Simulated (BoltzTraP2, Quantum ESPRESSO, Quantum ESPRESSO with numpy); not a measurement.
**AgBr: deformation potentials from strained cells**

What does a small strain do to the gap and valleys of AgBr?

Program: Quantum ESPRESSO 7.5. Level of theory: DFT LDA, scalar-relativistic, plane waves, PseudoDojo norm-conserving pseudopotentials. Results are calculated unless marked as measured.

Report form: the programs' logs are mostly left out.

The database entry behind the starting cell differs from later determinations by our own check (about 0.6 % short of the room-temperature cell), so it need not match the best structure at ambient conditions.

## Step 1: The starting structure

The structure is cubic, space group Fm-3m (No. 225). Conventional cell: a = 5.740 Å, b = 5.740 Å, c = 5.740 Å, α = 90.00°, β = 90.00°, γ = 90.00°. Nearest to Ag lie 6 Br at 2.87 Å. Nearest to Br lie 6 Ag at 2.87 Å. Farther neighbours and most contacts between anions are not listed.

As a file:

```cif
data_structure
_symmetry_space_group_name_H-M 'P 1'
_symmetry_Int_Tables_number 1
_cell_length_a 4.0590
_cell_length_b 4.0590
_cell_length_c 4.0590
_cell_angle_alpha 60.000
_cell_angle_beta 60.000
_cell_angle_gamma 60.000
_cell_volume 47.29
loop_
_atom_site_label
_atom_site_type_symbol
_atom_site_fract_x
_atom_site_fract_y
_atom_site_fract_z
_atom_site_occupancy
Ag1 Ag 0.00000 0.00000 0.00000 1
Br2 Br 0.50000 0.50000 0.50000 1
```

## Step 2: Ground state

The self-consistent density of the unstrained cell, on which its band runs build.

scf.in

```
&CONTROL
  calculation = 'scf'
  prefix      = 'x'
  outdir      = './tmp'
  pseudo_dir  = './pseudo'
  tprnfor     = .true.
  tstress     = .true.
/
&SYSTEM
  ibrav       = 0
  nat         = 2
  ntyp        = 2
  ecutwfc     = 86.0
  occupations = 'fixed'
  nbnd        = 15
/
&ELECTRONS
  conv_thr         = 1.0d-12
  mixing_beta      = 0.7
  electron_maxstep = 100
/
ATOMIC_SPECIES
 Ag    107.8682  Ag.upf
 Br     79.9040  Br.upf
CELL_PARAMETERS angstrom
     0.000000000    2.870150000    2.870150000
     2.870150000    0.000000000    2.870150000
     2.870150000    2.870150000    0.000000000
ATOMIC_POSITIONS crystal
 Ag     0.000000000   0.000000000   0.000000000
 Br     0.500000000   0.500000000   0.500000000
K_POINTS automatic
 10 10 10 0 0 0
```

Command:

```
OMP_NUM_THREADS=1 mpirun -n 8 pw.x -nk 8 -in scf.in > scf.out
```

Run time: 18 s. Hardware: 8 MPI ranks of Arm Neoverse N1, shared host; peak memory 0.08 GiB.

This step gave:

```
free energy                  : -4647.2955 eV
energy per atom              : -2323.6478 eV
volume per atom              : 23.64 Å³
pressure                     : -4.248 GPa
gap on the ground-state mesh : 0.3754 eV
```

At this level the gap is 0.38 eV on the k-mesh of the self-consistent run, which can miss the band edges.

## Step 3: Effective masses

The curvature is taken from levels at small steps around each extremum, in 13 directions and at two step lengths.

bands.in

```
&CONTROL
  verbosity = 'high'
  calculation = 'bands'
  prefix      = 'x'
  outdir      = './tmp'
  pseudo_dir  = './pseudo'
/
&SYSTEM
  nbnd = 21
  ibrav       = 0
  nat         = 2
  ntyp        = 2
  ecutwfc     = 86.0
  occupations = 'fixed'
/
&ELECTRONS
  diago_full_acc = .true.
  diago_thr_init = 1.0d-9
  conv_thr         = 1.0d-12
  mixing_beta      = 0.7
  electron_maxstep = 100
/
ATOMIC_SPECIES
 Ag    107.8682  Ag.upf
 Br     79.9040  Br.upf
CELL_PARAMETERS angstrom
     0.000000000    2.870150000    2.870150000
     2.870150000    0.000000000    2.870150000
     2.870150000    2.870150000    0.000000000
ATOMIC_POSITIONS crystal
 Ag     0.000000000   0.000000000   0.000000000
 Br     0.500000000   0.500000000   0.500000000
K_POINTS crystal
 159
   0.000000000  0.000000000  0.000000000 1
   0.000000000  0.003654388  0.003654388 1
   0.003654388  0.000000000  0.003654388 1
   0.003654388  0.003654388  0.000000000 1
   0.002584043  0.002584043  0.005168086 1
  -0.002584043  0.002584043  0.000000000 1
   0.002584043  0.005168086  0.002584043 1
  -0.002584043  0.000000000  0.002584043 1
      [... 151 more points cut here ...]
```

Command:

```
OMP_NUM_THREADS=1 mpirun -n 8 pw.x -nk 8 -in bands.in > bands.out
```

It took 31 s on 8 MPI ranks; peak memory 0.08 GiB.

Numbers from this step:

```yaml
gap: 0.3753 eV
least_direct_gap_at_the_extrema: 2.307 eV
```

Principal masses from central differences at 0.008 and 0.03 1/Å; none where several bands meet, where no mass tensor could be fitted or where the gap at the point is too small for a parabola; 0.04 and 0.08 1/Å away from Γ, where the plane-wave count jumps with k. Band extrema:

| band | point | k1 | k2 | k3 | valleys in the zone | degeneracy | E - E_VBM (eV) | direct gap there (eV) | m1 (m_e) | m2 (m_e) | m3 (m_e) | DOS mass of one valley (m_e) | conductivity mass (m_e) | non-parabolicity (1/eV) |
| --- | --- | --- | --- | --- | --- | --- | --- | --- | --- | --- | --- | --- | --- | --- |
| conduction | Γ | 0 | 0 | 0 | 1 | 1 | 0.3753 | 2.307 | 0.174 | 0.174 | 0.174 | 0.174 | 0.174 | - |
| conduction | X | 0 | 0.5 | 0.5 | 3 | 1 | 1.344 | 3.684 | 0.304 | 0.304 | 0.457 | 0.348 | 0.342 | - |
| valence | L | 0 | 0 | 0.5 | 4 | 2 | 0 | 3.499 | - | - | - | - | - | - |

The refined gap is 0.375 eV, within a few meV of the value on the ground-state mesh.

## Step 4: Ground state of the strained cell: uniform, +1 %

Uniform scaling of the cell gives the volume potentials and the stiffness against it.

The cell differs from the one that the last finished run ended in (a 4.059 → 4.100 Å, b 4.059 → 4.100 Å, c 4.059 → 4.100 Å).

Edit scf.in of step 2 so:

```diff
@@ -17,3 +17,3 @@
 &ELECTRONS
-  conv_thr         = 1.0d-12
+  conv_thr         = 1.0d-10
   mixing_beta      = 0.7
@@ -25,5 +25,5 @@
 CELL_PARAMETERS angstrom
-     0.000000000    2.870150000    2.870150000
-     2.870150000    0.000000000    2.870150000
-     2.870150000    2.870150000    0.000000000
+     0.000000000    2.898851500    2.898851500
+     2.898851500    0.000000000    2.898851500
+     2.898851500    2.898851500    0.000000000
 ATOMIC_POSITIONS crystal
@@ -32,2 +32,2 @@
 K_POINTS automatic
- 10 10 10 0 0 0
+ 8 8 8 0 0 0
```

Command:

```
OMP_NUM_THREADS=1 mpirun -n 8 pw.x -nk 8 -in scf.in > scf.out
```

Wall time 12 s (8 MPI ranks); peak memory 0.32 GiB; 93 s of CPU time.

The run ends at a pressure of -5.33 GPa.

## Step 5: Strained cell: uniform, +1 %

The levels at the band extrema in this cell.

bands.in

```
&CONTROL
  verbosity = 'high'
  calculation = 'bands'
  prefix      = 'x'
  outdir      = './tmp'
  pseudo_dir  = './pseudo'
/
&SYSTEM
  nbnd = 20
  ibrav       = 0
  nat         = 2
  ntyp        = 2
  ecutwfc     = 86.0
  occupations = 'fixed'
/
&ELECTRONS
  diago_full_acc = .true.
  diago_thr_init = 1.0d-9
  conv_thr         = 1.0d-10
  mixing_beta      = 0.7
  electron_maxstep = 100
/
ATOMIC_SPECIES
 Ag    107.8682  Ag.upf
 Br     79.9040  Br.upf
CELL_PARAMETERS angstrom
     0.000000000    2.898851500    2.898851500
     2.898851500    0.000000000    2.898851500
     2.898851500    2.898851500    0.000000000
ATOMIC_POSITIONS crystal
 Ag     0.000000000   0.000000000   0.000000000
 Br     0.500000000   0.500000000   0.500000000
K_POINTS crystal
 5
   0.000000000  0.000000000  0.000000000 1
   0.000000000  0.500000000  0.000000000 1
   0.500000000  0.000000000  0.000000000 1
   0.000000000  0.000000000  0.500000000 1
   0.500000000  0.500000000  0.500000000 1
```

Command:

```
OMP_NUM_THREADS=1 mpirun -n 8 pw.x -nk 8 -in bands.in > bands.out
```

Elapsed: 2.4 s, on 8 MPI ranks; peak memory 0.32 GiB.

From the highest filled level of the list; bands 1 to 13 are filled. Levels at the listed points:

```csv
k1,k2,k3,band 11 (eV),band 12 (eV),band 13 (eV),band 14 (eV),band 15 (eV),band 16 (eV)
0,0,0,-1.826,-1.826,-1.826,0.3818,9.858,9.858
0,0.5,0,-2.108,0,0,3.577,6.195,6.642
0.5,0,0,-2.108,0,0,3.577,6.195,6.642
0,0,0.5,-2.108,0,0,3.577,6.195,6.642
0.5,0.5,0.5,-2.108,0,0,3.577,6.195,6.642
```

## Step 6: Ground state of the strained cell: uniform, -1 %

The same strain reversed: the difference of the two runs gives the linear term.

The cell differs from the one that the last finished run ended in (a 4.100 → 4.018 Å, b 4.100 → 4.018 Å, c 4.100 → 4.018 Å).

Edit scf.in of step 4 so:

```diff
@@ -25,5 +25,5 @@
 CELL_PARAMETERS angstrom
-     0.000000000    2.898851500    2.898851500
-     2.898851500    0.000000000    2.898851500
-     2.898851500    2.898851500    0.000000000
+     0.000000000    2.841448500    2.841448500
+     2.841448500    0.000000000    2.841448500
+     2.841448500    2.841448500    0.000000000
 ATOMIC_POSITIONS crystal
```

Command:

```
OMP_NUM_THREADS=1 mpirun -n 8 pw.x -nk 8 -in scf.in > scf.out
```

Wall time 11 s (8 MPI ranks); peak memory 0.32 GiB; 91 s of CPU time.

The run ends at a pressure of -2.93 GPa.

## Step 7: Strained cell: uniform, -1 %

Edit bands.in of step 5 so:

```diff
@@ -26,5 +26,5 @@
 CELL_PARAMETERS angstrom
-     0.000000000    2.898851500    2.898851500
-     2.898851500    0.000000000    2.898851500
-     2.898851500    2.898851500    0.000000000
+     0.000000000    2.841448500    2.841448500
+     2.841448500    0.000000000    2.841448500
+     2.841448500    2.841448500    0.000000000
 ATOMIC_POSITIONS crystal
```

Command:

```
OMP_NUM_THREADS=1 mpirun -n 8 pw.x -nk 8 -in bands.in > bands.out
```

Wall time 2.1 s (8 MPI ranks); peak memory 0.32 GiB.

From the highest filled level of the list; bands 1 to 13 are filled. Levels at the listed points:

```csv
k1,k2,k3,band 11 (eV),band 12 (eV),band 13 (eV),band 14 (eV),band 15 (eV),band 16 (eV)
0,0,0,-2.042,-2.042,-2.042,0.3728,9.853,9.853
0,0.5,0,-2.292,0,0,3.415,6.533,6.533
0.5,0,0,-2.292,0,0,3.415,6.533,6.533
0,0,0.5,-2.292,0,0,3.415,6.533,6.533
0.5,0.5,0.5,-2.292,0,0,3.415,6.533,6.533
```

## Step 8: Ground state of the strained cell: along z, +1 %

A stretch along z lowers the symmetry: it can split degenerate edges and shift valleys on the z axis against those on x and y.

The cell differs from the one that the last finished run ended in (a 4.018 → 4.079 Å, b 4.018 → 4.079 Å, c 4.018 → 4.059 Å, γ 60.0 → 59.7°).

Edit scf.in of step 6 so:

```diff
@@ -25,5 +25,5 @@
 CELL_PARAMETERS angstrom
-     0.000000000    2.841448500    2.841448500
-     2.841448500    0.000000000    2.841448500
-     2.841448500    2.841448500    0.000000000
+     0.000000000    2.870150000    2.898851500
+     2.870150000    0.000000000    2.898851500
+     2.870150000    2.870150000    0.000000000
 ATOMIC_POSITIONS crystal
```

Command:

```
OMP_NUM_THREADS=1 mpirun -n 8 pw.x -nk 8 -in scf.in > scf.out
```

Elapsed: 22 s, on 8 MPI ranks; peak memory 0.32 GiB.

The run ends at a pressure of -4.62 GPa.

## Step 9: Strained cell: along z, +1 %

Edit bands.in of step 7 so:

```diff
@@ -26,5 +26,5 @@
 CELL_PARAMETERS angstrom
-     0.000000000    2.841448500    2.841448500
-     2.841448500    0.000000000    2.841448500
-     2.841448500    2.841448500    0.000000000
+     0.000000000    2.870150000    2.898851500
+     2.870150000    0.000000000    2.898851500
+     2.870150000    2.870150000    0.000000000
 ATOMIC_POSITIONS crystal
```

Command:

```
OMP_NUM_THREADS=1 mpirun -n 8 pw.x -nk 8 -in bands.in > bands.out
```

Elapsed: 2.5 s, on 8 MPI ranks; peak memory 0.32 GiB.

From the highest filled level of the list; bands 1 to 13 are filled. Levels at the listed points:

| k1 | k2 | k3 | band 11 (eV) | band 12 (eV) | band 13 (eV) | band 14 (eV) | band 15 (eV) | band 16 (eV) |
| --- | --- | --- | --- | --- | --- | --- | --- | --- |
| 0 | 0 | 0 | -1.94 | -1.94 | -1.902 | 0.3471 | 9.807 | 9.837 |
| 0 | 0.5 | 0 | -2.197 | -0.061 | 0 | 3.494 | 6.282 | 6.531 |
| 0.5 | 0 | 0 | -2.197 | -0.061 | 0 | 3.494 | 6.282 | 6.531 |
| 0 | 0 | 0.5 | -2.197 | -0.061 | 0 | 3.494 | 6.282 | 6.531 |
| 0.5 | 0.5 | 0.5 | -2.197 | -0.061 | 0 | 3.494 | 6.282 | 6.531 |

## Step 10: Ground state of the strained cell: along z, -1 %

The opposite sign, so that central differences cancel the even orders.

The cell differs from the one that the last finished run ended in (a 4.079 → 4.039 Å, b 4.079 → 4.039 Å, α 60.2 → 59.8°, β 60.2 → 59.8°, γ 59.7 → 60.3°).

Edit scf.in of step 8 so:

```diff
@@ -25,4 +25,4 @@
 CELL_PARAMETERS angstrom
-     0.000000000    2.870150000    2.898851500
-     2.870150000    0.000000000    2.898851500
+     0.000000000    2.870150000    2.841448500
+     2.870150000    0.000000000    2.841448500
      2.870150000    2.870150000    0.000000000
```

Command:

```
OMP_NUM_THREADS=1 mpirun -n 8 pw.x -nk 8 -in scf.in > scf.out
```

The job ended after 22 s (8 MPI ranks; peak memory 0.32 GiB; 2.9 min of CPU time).

The run ends at a pressure of -3.82 GPa.

## Step 11: Strained cell: along z, -1 %

Edit bands.in of step 9 so:

```diff
@@ -26,4 +26,4 @@
 CELL_PARAMETERS angstrom
-     0.000000000    2.870150000    2.898851500
-     2.870150000    0.000000000    2.898851500
+     0.000000000    2.870150000    2.841448500
+     2.870150000    0.000000000    2.841448500
      2.870150000    2.870150000    0.000000000
```

Command:

```
OMP_NUM_THREADS=1 mpirun -n 8 pw.x -nk 8 -in bands.in > bands.out
```

Elapsed: 2.4 s, on 8 MPI ranks; peak memory 0.32 GiB.

From the highest filled level of the list; bands 1 to 13 are filled. Levels at the listed points:

| k1 | k2 | k3 | band 11 (eV) | band 12 (eV) | band 13 (eV) | band 14 (eV) | band 15 (eV) | band 16 (eV) |
| --- | --- | --- | --- | --- | --- | --- | --- | --- |
| 0 | 0 | 0 | -2.026 | -1.986 | -1.986 | 0.3435 | 9.815 | 9.815 |
| 0 | 0.5 | 0 | -2.258 | -0.0622 | 0 | 3.44 | 6.401 | 6.492 |
| 0.5 | 0 | 0 | -2.258 | -0.0622 | 0 | 3.44 | 6.401 | 6.492 |
| 0 | 0 | 0.5 | -2.258 | -0.0622 | 0 | 3.44 | 6.401 | 6.492 |
| 0.5 | 0.5 | 0.5 | -2.258 | -0.0622 | 0 | 3.44 | 6.401 | 6.492 |

## Step 12: Ground state of the strained cell: shear along [111], +1 %

A shear along [111] gives the trigonal potential and C44.

The cell differs from the one that the last finished run ended in (a 4.039 → 4.100 Å, b 4.039 → 4.100 Å, c 4.059 → 4.100 Å, α 59.8 → 58.7°, β 59.8 → 58.7°, γ 60.3 → 58.7°).

Edit scf.in of step 10 so:

```diff
@@ -25,5 +25,5 @@
 CELL_PARAMETERS angstrom
-     0.000000000    2.870150000    2.841448500
-     2.870150000    0.000000000    2.841448500
-     2.870150000    2.870150000    0.000000000
+     0.057403000    2.898851500    2.898851500
+     2.898851500    0.057403000    2.898851500
+     2.898851500    2.898851500    0.057403000
 ATOMIC_POSITIONS crystal
```

Command:

```
OMP_NUM_THREADS=1 mpirun -n 8 pw.x -nk 8 -in scf.in > scf.out
```

The job ended after 25 s (8 MPI ranks; peak memory 0.32 GiB; 3.3 min of CPU time).

The run ends at a pressure of -4.25 GPa.

## Step 13: Strained cell: shear along [111], +1 %

Edit bands.in of step 11 so:

```diff
@@ -26,5 +26,5 @@
 CELL_PARAMETERS angstrom
-     0.000000000    2.870150000    2.841448500
-     2.870150000    0.000000000    2.841448500
-     2.870150000    2.870150000    0.000000000
+     0.057403000    2.898851500    2.898851500
+     2.898851500    0.057403000    2.898851500
+     2.898851500    2.898851500    0.057403000
 ATOMIC_POSITIONS crystal
```

Command:

```
OMP_NUM_THREADS=1 mpirun -n 8 pw.x -nk 8 -in bands.in > bands.out
```

Elapsed: 2.5 s, on 8 MPI ranks; peak memory 0.32 GiB.

From the highest filled level of the list; bands 1 to 13 are filled. Levels at the listed points:

| k1 | k2 | k3 | band 11 (eV) | band 12 (eV) | band 13 (eV) | band 14 (eV) | band 15 (eV) | band 16 (eV) |
| --- | --- | --- | --- | --- | --- | --- | --- | --- |
| 0 | 0 | 0 | -2.056 | -1.892 | -1.892 | 0.3551 | 9.595 | 9.965 |
| 0 | 0.5 | 0 | -2.193 | -0.031 | 0 | 3.445 | 6.365 | 6.405 |
| 0.5 | 0 | 0 | -2.193 | -0.031 | 0 | 3.445 | 6.365 | 6.405 |
| 0 | 0 | 0.5 | -2.193 | -0.031 | 0 | 3.445 | 6.365 | 6.405 |
| 0.5 | 0.5 | 0.5 | -2.264 | -0.0243 | -0.0243 | 3.586 | 6.292 | 6.77 |

## Step 14: Ground state of the strained cell: shear along [111], -1 %

The cell differs from the one that the last finished run ended in (a 4.100 → 4.019 Å, b 4.100 → 4.019 Å, c 4.100 → 4.019 Å, α 58.7 → 61.3°, β 58.7 → 61.3°, γ 58.7 → 61.3°).

Edit scf.in of step 12 so:

```diff
@@ -25,5 +25,5 @@
 CELL_PARAMETERS angstrom
-     0.057403000    2.898851500    2.898851500
-     2.898851500    0.057403000    2.898851500
-     2.898851500    2.898851500    0.057403000
+    -0.057403000    2.841448500    2.841448500
+     2.841448500   -0.057403000    2.841448500
+     2.841448500    2.841448500   -0.057403000
 ATOMIC_POSITIONS crystal
```

Command:

```
OMP_NUM_THREADS=1 mpirun -n 8 pw.x -nk 8 -in scf.in > scf.out
```

Elapsed: 24 s, on 8 MPI ranks; peak memory 0.32 GiB.

The run ends at a pressure of -4.25 GPa.

## Step 15: Strained cell: shear along [111], -1 %

Edit bands.in of step 13 so:

```diff
@@ -26,5 +26,5 @@
 CELL_PARAMETERS angstrom
-     0.057403000    2.898851500    2.898851500
-     2.898851500    0.057403000    2.898851500
-     2.898851500    2.898851500    0.057403000
+    -0.057403000    2.841448500    2.841448500
+     2.841448500   -0.057403000    2.841448500
+     2.841448500    2.841448500   -0.057403000
 ATOMIC_POSITIONS crystal
```

Command:

```
OMP_NUM_THREADS=1 mpirun -n 8 pw.x -nk 8 -in bands.in > bands.out
```

Run time: 2.4 s. Hardware: 8 MPI ranks; peak memory 0.32 GiB.

From the highest filled level of the list; bands 1 to 13 are filled. Levels at the listed points:

```
 k1   k2   k3  band 11 (eV)  band 12 (eV)  band 13 (eV)  band 14 (eV)  band 15 (eV)  band 16 (eV)
  0    0    0        -1.995        -1.995        -1.841        0.3588         9.717         9.717
  0  0.5    0        -2.222       -0.0327             0         3.516         6.333          6.53
0.5    0    0        -2.222       -0.0327             0         3.516         6.333          6.53
  0    0  0.5        -2.222       -0.0327             0         3.516         6.333          6.53
0.5  0.5  0.5        -2.162       -0.0075       -0.0075         3.387         6.385         6.385
```

## Step 16: Deformation potentials

Levels of different cells share no zero. Differences between bands need none; single edges are taken against the potential at the nuclei and a deep semicore band.

This step: DFT LDA, scalar-relativistic, plane waves, PseudoDojo norm-conserving pseudopotentials (Quantum ESPRESSO with numpy post-processing).

Numbers from this step:

```yaml
bulk_modulus: 39.9 GPa
conduction_volume_potential: -3.319 eV, from the deepest semicore band
valence_volume_potential: -3.467 eV, from the deepest semicore band
c11: 52.4 GPa
c12: 33.4 GPa
c44: 9.4 GPa
effective_acoustic_potentials: 3.32 eV, electrons, as the scattering model takes them: the volume part, with a shear part where a uniaxial potential or b and d were obtained; below cubic symmetry the r.m.s. over the strain directions that were run, each counted once
volume_deformation_potential_of_the_gap: 0.149 eV, dE_gap/dlnV
pressure_coefficient_of_the_gap: -3.7 meV/GPa
```

Central differences at +-0.01; hydro per unit volume strain; trig: xy = yz = xz; mean over a degenerate set; potential at the nuclei: smooth potential under a Gaussian of 0.2 Å, mean over atoms; neither reference gives absolute potentials. Deformation, by row:

| strain | band | point | kx (Å⁻¹) | ky (Å⁻¹) | kz (Å⁻¹) | dE/d(strain), from the electrostatic potential at the nuclei (eV) | the same from the deepest semicore band (eV) | lowest branch less the mean (eV) | highest branch less the mean (eV) |
| --- | --- | --- | --- | --- | --- | --- | --- | --- | --- |
| hydro | conduction | Γ | 0 | 0 | 0 | -3.486 | -3.319 | - | - |
| hydro | valence | L | -0.547 | 0.547 | -0.547 | -3.634 | -3.467 | 0 | 0 |
| zz | conduction | Γ | 0 | 0 | 0 | -3.486 | -3.319 | - | - |
| zz | valence | L | -0.547 | 0.547 | -0.547 | -3.634 | -3.467 | -3.079 | 3.079 |
| trig | conduction | Γ | 0 | 0 | 0 | -0.006 | -0.003 | - | - |
| trig | valence | L | -0.547 | 0.547 | -0.547 | 0.22 | 0.224 | -1.593 | 1.593 |
| trig | valence | L | -0.547 | -0.547 | -0.547 | -0.659 | -0.655 | 0 | 0 |

One per cent more volume, by uniform scaling, moves the gap of 0.38 eV by +1 meV.

## Step 17: Outcome

- bulk modulus: 39.9 GPa
- conduction volume potential: -3.319 eV, from the deepest semicore band
- valence volume potential: -3.467 eV, from the deepest semicore band
- C11: 52.4 GPa
- C12: 33.4 GPa
- C44: 9.4 GPa
- effective acoustic potentials: 3.32 eV, electrons, as the scattering model takes them: the volume part, with a shear part where a uniaxial potential or b and d were obtained; below cubic symmetry the r.m.s. over the strain directions that were run, each counted once
- volume deformation potential of the gap: 0.149 eV, dE_gap/dlnV
- pressure coefficient of the gap: -3.7 meV/GPa

In words: The gap changes by 0.15 eV per unit of uniform volume strain, and by -4 meV per GPa of hydrostatic pressure. The gap hardly moves with uniform scaling of the cell. Differences between bands need no reference. Shifts of a single edge depend on the reference, and neither one used here is absolute. Spin–orbit coupling is left out, which can shift and split bands of the heavier elements.

[Launcher and loader lines and one remark on files are left out of these logs.]

[Logs are printed without paths, hosts, clocks, repeated set-up lines and the standing remarks that a program may print on its own settings, such as how far it seeks lower states.]

[Hosts, paths, dates, database ids (printed as entryN), source tags and the programs' standing remarks are cut or masked in the printed files.]
